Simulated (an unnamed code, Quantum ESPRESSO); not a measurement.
# honeycomb InAs, 1 layer: response to a perpendicular field, part 4 of 6

Aim: how honeycomb InAs, 1 layer screens a field along its normal, and what the field does to its bands.

Quantum ESPRESSO 7.5; plane-wave DFT, vdW-DF-cx, GBRV ultrasoft pseudopotentials made under PBE; geometry and cross-check by the unnamed code with PAW datasets.

So far. Step 4 (Potential by pp.x): The vacuum is flat to 0.1 meV/Å, so its level is well defined. Inside the slab the curve depends on the local part of the pseudopotentials; only the vacuum level has a meaning of its own. Step 5 (Bands along a path: no field): Along this path the valence top lies at Γ and the conduction bottom at Γ. The valence levels at Γ and K lie only 0.01 eV apart, so strain, functional or spin-orbit coupling can change their order.

## Step 6: Ground state: field 0.1 V/Å

eamp is the field in Hartree atomic units (1 a.u. = 51.42 V/Å). With dipfield on, it is the field in the vacuum beside an isolated sheet. The run starts from the density of the one before.

File f1.in:

```
&control
  prefix = 'f1'
  outdir = './out'
  pseudo_dir = './pseudo'
  calculation = 'scf'
  tprnfor = .true.
  tefield = .true.
  dipfield = .true.
/
&system
  ibrav = 0
  nat = 2
  ntyp = 2
  ecutwfc = 40
  ecutrho = 200
  input_dft = 'vdw-df-cx'
  occupations = 'smearing'
  smearing = 'fd'
  degauss = 0.004
  edir = 3
  emaxpos = 0.97
  eopreg = 0.04
  eamp = 0.00194469
/
&electrons
  conv_thr = 1e-09
  mixing_beta = 0.4
  electron_maxstep = 120
  mixing_mode = 'plain'
  startingpot = 'file'
/
ATOMIC_SPECIES
  As  74.9216  as_pbe_v1.uspp.F.UPF
  In  114.8180  in_pbe_v1.4.uspp.F.UPF
CELL_PARAMETERS angstrom
  4.35999999999991 0.00000000000000 0.00000000000000
  -2.17999999999996 3.77587076050008 0.00000000000000
  0.00000000000000 0.00000000000000 17.66000000000000
ATOMIC_POSITIONS crystal
  As  0.666666666667 0.333333333333 0.481313703300
  In  0.333333333333 0.666666666667 0.518686296700
K_POINTS automatic
  6 6 1 0 0 0
```

Command:

```
> cp -r out/f0.save out/f1.save
> OMP_NUM_THREADS=1 mpirun -n 4 pw.x -nk 2 -in f1.in > f1.out
```

The program printed:

```text
[banner, memory and clock lines left out]
Program PWSCF v.7.5 starts
[...]
number of electrons       =        18.00
     number of Kohn-Sham states=           13
     kinetic-energy cutoff     =      40.0000  Ry
     charge density cutoff     =     200.0000  Ry
[...]
number of k points=    20  Fermi-Dirac smearing, width (Ry)=  0.0040
[...]
Dense  grid:    93829 G-vectors     FFT dimensions: (  40,  40, 160)
[...]
The initial density is read from file :
[...]
negative rho (up, down):  2.411E-04 0.000E+00
[...]
Starting wfcs are   13 randomized atomic wfcs
[...]
negative rho (up, down):  2.411E-04 0.000E+00
[...]
estimated scf accuracy    <       0.00211688 Ry
[...]
negative rho (up, down):  2.404E-04 0.000E+00
[...]
estimated scf accuracy    <       0.00229515 Ry
[...]
negative rho (up, down):  2.408E-04 0.000E+00
[...]
estimated scf accuracy    <       0.00000391 Ry
[...]
negative rho (up, down):  2.411E-04 0.000E+00
[...]
estimated scf accuracy    <       0.00000127 Ry
[...]
negative rho (up, down):  2.413E-04 0.000E+00
[...]
estimated scf accuracy    <       0.00000004 Ry
[...]
negative rho (up, down):  2.414E-04 0.000E+00
[...]
estimated scf accuracy    <          5.3E-09 Ry
[...]
negative rho (up, down):  2.415E-04 0.000E+00
[...]
estimated scf accuracy    <          2.8E-09 Ry
[...]
negative rho (up, down):  2.415E-04 0.000E+00
[...]
Computed dipole along edir(3) :
        Dipole                0.2132 Ry au,          0.5419 Debye
        Dipole field          0.0014 Ry au,
        E field amplitude [Ha a.u.]:  1.9447E-03
        Potential amp.        0.0371 Ry
        Total length         32.0377 bohr
[...]
the Fermi energy is    -2.5810 ev
!    total energy              =    -173.28296047 Ry
     estimated scf accuracy    <          2.7E-11 Ry
     smearing contrib. (-TS)   =      -0.00000870 Ry
     internal energy E=F+TS    =    -173.28295178 Ry
[...]
one-electron contribution =    -352.29741295 Ry
     hartree contribution      =     182.12369919 Ry
     xc contribution           =     -68.77644734 Ry
     ewald contribution        =      65.66774737 Ry
     electric field correction =      -0.00053806 Ry
     convergence has been achieved in   8 iterations
     negative rho (up, down):  2.415E-04 0.000E+00
[...]
Total force =     0.000538     Total SCF correction =     0.000011
[...]
```

Numbers from this step:

| Property | Result |
| --- | --- |
| free energy | -2357.6348 eV |
| energy at zero smearing | -2357.6347 eV |
| Fermi energy | -2.581 eV |
| dipole along the normal | 0.1128 e·Å |
| valence top, on the run's zero | -2.977 eV |
| conduction bottom, on the run's zero | -2.256 eV |
| gap by band count | 0.7214 eV |

The dipole goes from 0.0820 to 0.1128 e Å, 0.3083 e Å per V/Å.

## Step 7: Potential by pp.x

File f1.pot.in:

```
&inputpp
  prefix = 'f1'
  outdir = './out'
  filplot = 'f1.pot.dat'
  plot_num = 11
/
```

Command:

```
> OMP_NUM_THREADS=1 mpirun -n 4 pp.x -in f1.pot.in > f1.pot.out
```

This step gave:

* slope of the potential above: 0.1001 eV/Å
* upper vacuum line continued to the top atoms, over the valence top: 4.525 eV
* slope of the potential below: 0.09994 eV/Å
* lower vacuum line continued to the bottom atoms, over the valence top: 5.699 eV

The slope in the vacuum is 0.100 eV/Å for an applied 0.10 V/Å, as it should be.

## Step 8: Ground state: field 0.2 V/Å

f2.in, as its differences from the input of step 6:

```diff
@@ -1,3 +1,3 @@
 &control
-  prefix = 'f1'
+  prefix = 'f2'
   outdir = './out'
@@ -22,3 +22,3 @@
   eopreg = 0.04
-  eamp = 0.00194469
+  eamp = 0.00388938
 /
```

Command:

```
> cp -r out/f0.save out/f2.save
> OMP_NUM_THREADS=1 mpirun -n 4 pw.x -nk 2 -in f2.in > f2.out
```

The program printed:

```text
[banner, memory and clock lines left out]
Program PWSCF v.7.5 starts
[...]
number of electrons       =        18.00
     number of Kohn-Sham states=           13
     kinetic-energy cutoff     =      40.0000  Ry
     charge density cutoff     =     200.0000  Ry
[...]
number of k points=    20  Fermi-Dirac smearing, width (Ry)=  0.0040
[...]
Dense  grid:    93829 G-vectors     FFT dimensions: (  40,  40, 160)
[...]
The initial density is read from file :
[...]
negative rho (up, down):  2.411E-04 0.000E+00
[...]
Starting wfcs are   13 randomized atomic wfcs
[...]
negative rho (up, down):  2.399E-04 0.000E+00
[...]
estimated scf accuracy    <       0.00824843 Ry
[...]
negative rho (up, down):  2.387E-04 0.000E+00
[...]
estimated scf accuracy    <       0.00877090 Ry
[...]
negative rho (up, down):  2.396E-04 0.000E+00
[...]
estimated scf accuracy    <       0.00001256 Ry
[...]
negative rho (up, down):  2.405E-04 0.000E+00
[...]
estimated scf accuracy    <       0.00000436 Ry
[...]
negative rho (up, down):  2.409E-04 0.000E+00
[...]
estimated scf accuracy    <       0.00000012 Ry
[...]
negative rho (up, down):  2.412E-04 0.000E+00
[...]
estimated scf accuracy    <       0.00000002 Ry
[...]
negative rho (up, down):  2.413E-04 0.000E+00
[...]
estimated scf accuracy    <          7.7E-09 Ry
[...]
negative rho (up, down):  2.414E-04 0.000E+00
[...]
Computed dipole along edir(3) :
        Dipole                0.2714 Ry au,          0.6898 Debye
        Dipole field          0.0017 Ry au,
        E field amplitude [Ha a.u.]:  3.8894E-03
        Potential amp.        0.1378 Ry
        Total length         32.0377 bohr
[...]
the Fermi energy is    -2.5699 ev
!    total energy              =    -173.28390296 Ry
     estimated scf accuracy    <          2.6E-10 Ry
     smearing contrib. (-TS)   =      -0.00000934 Ry
     internal energy E=F+TS    =    -173.28389362 Ry
[...]
one-electron contribution =    -352.28480608 Ry
     hartree contribution      =     182.11191403 Ry
     xc contribution           =     -68.77710960 Ry
     ewald contribution        =      65.66774737 Ry
     electric field correction =      -0.00163935 Ry
     convergence has been achieved in   8 iterations
     negative rho (up, down):  2.414E-04 0.000E+00
[...]
Total force =     0.000149     Total SCF correction =     0.000041
[...]
```

Read from the output:

* free energy: -2357.6476 eV
* energy at zero smearing: -2357.6475 eV
* Fermi energy: -2.570 eV
* dipole along the normal: 0.1436 e·Å
* valence top, on the run's zero: -2.961 eV
* conduction bottom, on the run's zero: -2.249 eV
* gap by band count: 0.7115 eV

The dipole goes from 0.0820 to 0.1436 e Å, 0.3081 e Å per V/Å.

## Step 9: Potential by pp.x

File f2.pot.in:

```
&inputpp
  prefix = 'f2'
  outdir = './out'
  filplot = 'f2.pot.dat'
  plot_num = 11
/
```

Command:

```
> OMP_NUM_THREADS=1 mpirun -n 4 pp.x -in f2.pot.in > f2.pot.out
```

Read from the output:

```
slope of the potential above                                          : 0.2001 eV/Å
upper vacuum line continued to the top atoms, over the valence top    : 4.386 eV
slope of the potential below                                          : 0.1999 eV/Å
lower vacuum line continued to the bottom atoms, over the valence top : 5.832 eV
```

The slope in the vacuum is 0.200 eV/Å for an applied 0.20 V/Å, as it should be.

## Step 10: Bands along a path: field 0.2 V/Å

File f2.bands.in:

```
&control
  prefix = 'f2.bands'
  outdir = './out'
  pseudo_dir = './pseudo'
  calculation = 'bands'
  tefield = .true.
  dipfield = .true.
/
&system
  ibrav = 0
  nat = 2
  ntyp = 2
  ecutwfc = 40
  ecutrho = 200
  input_dft = 'vdw-df-cx'
  occupations = 'smearing'
  smearing = 'fd'
  degauss = 0.004
  edir = 3
  emaxpos = 0.97
  eopreg = 0.04
  eamp = 0.00388938
  nbnd = 15
/
&electrons
  conv_thr = 1e-07
  mixing_beta = 0.4
  electron_maxstep = 120
  mixing_mode = 'local-TF'
/
ATOMIC_SPECIES
  As  74.9216  as_pbe_v1.uspp.F.UPF
  In  114.8180  in_pbe_v1.4.uspp.F.UPF
CELL_PARAMETERS angstrom
  4.35999999999991 0.00000000000000 0.00000000000000
  -2.17999999999996 3.77587076050008 0.00000000000000
  0.00000000000000 0.00000000000000 17.66000000000000
ATOMIC_POSITIONS crystal
  As  0.666666666667 0.333333333333 0.481313703300
  In  0.333333333333 0.666666666667 0.518686296700
K_POINTS crystal_b
4
  0.0000000000 0.0000000000 0.0000000000 14
  0.5000000000 0.0000000000 0.0000000000 14
  0.3333333333 0.3333333333 0.0000000000 14
  0.0000000000 0.0000000000 0.0000000000 1
```

Command:

```
> cp -r out/f2.save out/f2.bands.save
> cp out/f2.xml out/f2.bands.xml
> OMP_NUM_THREADS=1 mpirun -n 4 pw.x -nk 4 -in f2.bands.in > f2.bands.out
```

The program printed:

```text
[banner, memory and clock lines left out]
Program PWSCF v.7.5 starts
[citation notice left out]

[...]
bravais-lattice index     =            0
     lattice parameter (alat)  =       8.2392  a.u.
     unit-cell volume          =    1961.9634 (a.u.)^3
     number of atoms/cell      =            2
     number of atomic types    =            2
     number of electrons       =        18.00
     number of Kohn-Sham states=           15
     kinetic-energy cutoff     =      40.0000  Ry
     charge density cutoff     =     200.0000  Ry
     Exchange-correlation= VDW-DF-CX
                           (   1   4  27   0   1   0   0)

[...]
PseudoPot. # 1 for As read from file:
     ./pseudo/as_pbe_v1.uspp.F.UPF
     Pseudo is Ultrasoft + core correction, Zval =  5.0
     Generated by new atomic code, or converted to UPF format
     Using radial grid of  875 points,  6 beta functions with:
                l(1) =   0
                l(2) =   0
                l(3) =   1
                l(4) =   1
                l(5) =   2
                l(6) =   2
     Q(r) pseudized with  8 coefficients,  rinner =    1.300   1.300   1.300
                                                       1.300   1.300

     PseudoPot. # 2 for In read from file:
     ./pseudo/in_pbe_v1.4.uspp.F.UPF
     Pseudo is Ultrasoft + core correction, Zval = 13.0
     Generated by new atomic code, or converted to UPF format
     Using radial grid of  889 points,  6 beta functions with:
                l(1) =   0
                l(2) =   0
                l(3) =   1
                l(4) =   1
                l(5) =   2
                l(6) =   2
     Q(r) pseudized with  6 coefficients,  rinner =    1.400   1.400   1.400
                                                       1.400   1.400

     atomic species   valence    mass     pseudopotential
     As                5.00    74.92160     As( 1.00)
     In               13.00   114.81800     In( 1.00)

     No symmetry found

[...]
number of k points=    43  Fermi-Dirac smearing, width (Ry)=  0.0040
[...]
Dense  grid:    93829 G-vectors     FFT dimensions: (  40,  40, 160)

     Smooth grid:    67179 G-vectors     FFT dimensions: (  36,  36, 135)

     The potential is recalculated from file :
     ./out/f2.bands.save/charge-density

     negative rho (up, down):  2.414E-04 0.000E+00

     %%%%%%%%%%%%%%%%%%%%%%%%%%%%%%%%%%%%%%%%%%%%%%%%%%%%%%%%%%%%%%%%%%%%%%%%
     %                                                                      %
     % You are using vdW-DF, which was implemented by the Thonhauser group. %
     % possible and the two reviews that describe the various versions:     %
     %                                                                      %
     %                                                                      %
     % If you are calculating stress with vdW-DF, please also cite:         %
     %                                                                      %
     %                                                                      %
     %%%%%%%%%%%%%%%%%%%%%%%%%%%%%%%%%%%%%%%%%%%%%%%%%%%%%%%%%%%%%%%%%%%%%%%%

     %%%%%%%%%%%%%%%%%%%%%%%%%%%%%%%%%%%%%%%%%%%%%%%%%%%%%%%%%%%%%%%%%%%%%%%%
     %                                                                      %
     %  vdW-DF NEWS:                                                        %
     %                                                                      %
     %  * vdW-DF3 is now available. DOI: 10.1021/acs.jctc.0c00471           %
     %    use with input_dft = 'vdW-DF3-opt1' or 'vdW-DF3-opt2'             %
     %                                                                      %
     %  * Unscreened and range-separated hybrid vdW-DF-cx functionals       %
     %    DOI: 10.1063/1.4986522 and 10.1088/1361-648X/ac2ad2               %
     %    use with input_dft = 'vdW-DF-cx0'    and 'vdW-DF-ahcx'            %
     %  * Unscreened and range-separated hybrid vdW-DF2-b86r functionals    %
     %    DOI: 10.1063/1.4986522 and DOI: 10.1103/PhysRevX.12.041003        %
     %    use with input_dft = 'vdW-DF2-br0' and 'vdW-DF2-ahbr'             %
     %                                                                      %
     %%%%%%%%%%%%%%%%%%%%%%%%%%%%%%%%%%%%%%%%%%%%%%%%%%%%%%%%%%%%%%%%%%%%%%%%

     Adding external electric field

     Computed dipole along edir(3) :
        Dipole                0.2714 Ry au,          0.6898 Debye
        Dipole field          0.0017 Ry au,

        E field amplitude [Ha a.u.]:  3.8894E-03
        Potential amp.        0.1378 Ry
        Total length         32.0377 bohr

     Starting wfcs are   13 randomized atomic wfcs +    2 random wfcs

     Band Structure Calculation
     Davidson diagonalization with overlap

     ethr =  5.56E-10,  avg # of iterations = 54.5

     End of band structure calculation

          k = 0.0000 0.0000 0.0000 (  8377 PWs)   bands (ev):

   -16.9892 -16.8830 -16.8830 -16.8028 -16.8028 -13.3408  -5.2095  -2.9609
    -2.9609  -2.2494   0.2671   1.3711   1.9986   1.9986   2.0897

          k = 0.0357 0.0206 0.0000 (  8395 PWs)   bands (ev):

   -16.9890 -16.8835 -16.8827 -16.8030 -16.8025 -13.3311  -5.2201  -3.1515
    -2.9823  -2.0551   0.2812   1.3794   1.9654   2.0392   2.1032

[...]
```

Band numbers count within the set of bands kept for display. Electronic bands along the path, in eV, zero at the highest filled level of the SCF mesh; v1 is the highest filled band, c1 the lowest empty one:

```
  point     v3     v2     v1    c1    c2    c3    c4
      Γ  -2.25   0.00   0.00  0.71  3.23  4.33  4.96
halfway  -3.47  -1.08  -0.70  2.20  3.31  4.68  5.23
      M  -5.00  -1.22  -0.43  1.71  2.75  5.81  6.37
halfway  -4.99  -2.00  -0.20  1.84  3.86  5.72  6.28
      K  -5.02  -2.51  -0.01  1.80  5.18  5.59  6.17
halfway  -3.77  -1.20  -0.92  2.48  3.89  4.45  5.20
      Γ  -2.25   0.00   0.00  0.71  3.23  4.33  4.96
```

The electronic bands as a text plot (rows in eV, shown from -5.0 to 5.1 only):

```
    4.8 |++++++++++++++               +       +  ++   +++++++++++
    4.4 |++++++++++                  +         ++++++++++++++++++
    4.0 |                          ++              +++
    3.6 |     +++++               +                   +++++++
    3.2 |+++++     +++++        ++                           ++++
    2.7 |               ++++++++
    2.3 |        ++++                          ++++++++++
    1.9 |     +++    ++++++++++++++++++++++++++          ++++
    1.5 |    +                                               +
    1.1 | +++                                                 ++
    0.6 |+                                                      +
    0.2 |
   -0.2 |*******               ****************            ******
   -0.6 |  ***  ****   ********                *****    ***  *
   -1.0 |     ****************                      *********
   -1.5 |                     ***                  *
   -1.9 |                        ***           ****
   -2.3 |*****                      ****  *****            ******
   -2.7 |     ***                       **               **
   -3.1 |        **                                     *
   -3.5 |          *                                  **
   -4.0 |           ***                            ***
   -4.4 |              *                         **
   -4.8 |               *************************
         Γ                   M           K                      Γ
```

Upper empty bands that drop with the field can be states of the vacuum, held by the sawtooth; they depend on the cell's width.

Along this path the valence top lies at Γ and the conduction bottom at Γ. The valence levels at Γ and K lie only 0.01 eV apart, so strain, functional or spin-orbit coupling can change their order.

## Step 11: SCF with pw.x: field -0.2 V/Å

f3.in, as its differences from the input of step 8:

```diff
@@ -1,3 +1,3 @@
 &control
-  prefix = 'f2'
+  prefix = 'f3'
   outdir = './out'
@@ -22,3 +22,3 @@
   eopreg = 0.04
-  eamp = 0.00388938
+  eamp = -0.00388938
 /
```

Command:

```
> cp -r out/f0.save out/f3.save
> OMP_NUM_THREADS=1 mpirun -n 4 pw.x -nk 2 -in f3.in > f3.out
```

The program printed:

```text
[banner, memory and clock lines left out]
Program PWSCF v.7.5 starts
[...]
number of electrons       =        18.00
     number of Kohn-Sham states=           13
     kinetic-energy cutoff     =      40.0000  Ry
     charge density cutoff     =     200.0000  Ry
[...]
number of k points=    20  Fermi-Dirac smearing, width (Ry)=  0.0040
[...]
Dense  grid:    93829 G-vectors     FFT dimensions: (  40,  40, 160)
[...]
The initial density is read from file :
[...]
negative rho (up, down):  2.411E-04 0.000E+00
[...]
Starting wfcs are   13 randomized atomic wfcs
[...]
negative rho (up, down):  2.362E-04 0.000E+00
[...]
estimated scf accuracy    <       0.00880410 Ry
[...]
negative rho (up, down):  2.380E-04 0.000E+00
[...]
estimated scf accuracy    <       0.00983764 Ry
[...]
negative rho (up, down):  2.377E-04 0.000E+00
[...]
estimated scf accuracy    <       0.00001964 Ry
[...]
negative rho (up, down):  2.380E-04 0.000E+00
[...]
estimated scf accuracy    <       0.00000706 Ry
[...]
negative rho (up, down):  2.384E-04 0.000E+00
[...]
estimated scf accuracy    <       0.00000027 Ry
[...]
negative rho (up, down):  2.387E-04 0.000E+00
[...]
estimated scf accuracy    <       0.00000003 Ry
[...]
negative rho (up, down):  2.388E-04 0.000E+00
[...]
estimated scf accuracy    <          2.2E-09 Ry
[...]
negative rho (up, down):  2.389E-04 0.000E+00
[...]
Computed dipole along edir(3) :
        Dipole                0.0381 Ry au,          0.0968 Debye
        Dipole field          0.0002 Ry au,
        E field amplitude [Ha a.u.]: -3.8894E-03
        Potential amp.       -0.2648 Ry
        Total length         32.0377 bohr
[...]
the Fermi energy is    -2.6248 ev
!    total energy              =    -173.28149348 Ry
     estimated scf accuracy    <          1.5E-10 Ry
     smearing contrib. (-TS)   =      -0.00000708 Ry
     internal energy E=F+TS    =    -173.28148639 Ry
[...]
one-electron contribution =    -352.32246981 Ry
     hartree contribution      =     182.14685872 Ry
     xc contribution           =     -68.77392826 Ry
     ewald contribution        =      65.66774737 Ry
     electric field correction =       0.00030558 Ry
     convergence has been achieved in   8 iterations
     negative rho (up, down):  2.389E-04 0.000E+00
[...]
Total force =     0.002416     Total SCF correction =     0.000016
[...]
```

Read from the output:

- free energy: -2357.6148 eV
- Fermi energy: -2.625 eV
- dipole along the normal: 0.02015 e·Å
- valence top, on the run's zero: -3.037 eV
- conduction bottom, on the run's zero: -2.287 eV
- gap by band count: 0.7497 eV

The dipole goes from 0.0820 to 0.0202 e Å, 0.3092 e Å per V/Å.

(Part 4 of 6 ends here.)

[Logs are printed without paths, hosts, clocks, repeated set-up lines and the standing remarks that a program may print on its own settings, such as how far it seeks lower states.]

[Hosts, paths, dates, database ids (printed as entryN), source tags and the programs' standing remarks are cut or masked in the printed files.]

[Maps of the electrostatic potential energy from the unnamed code leave out the sawtooth potential of an applied field or a dipole correction, so their vacuum need not be flat; planar profiles and work functions include it.]
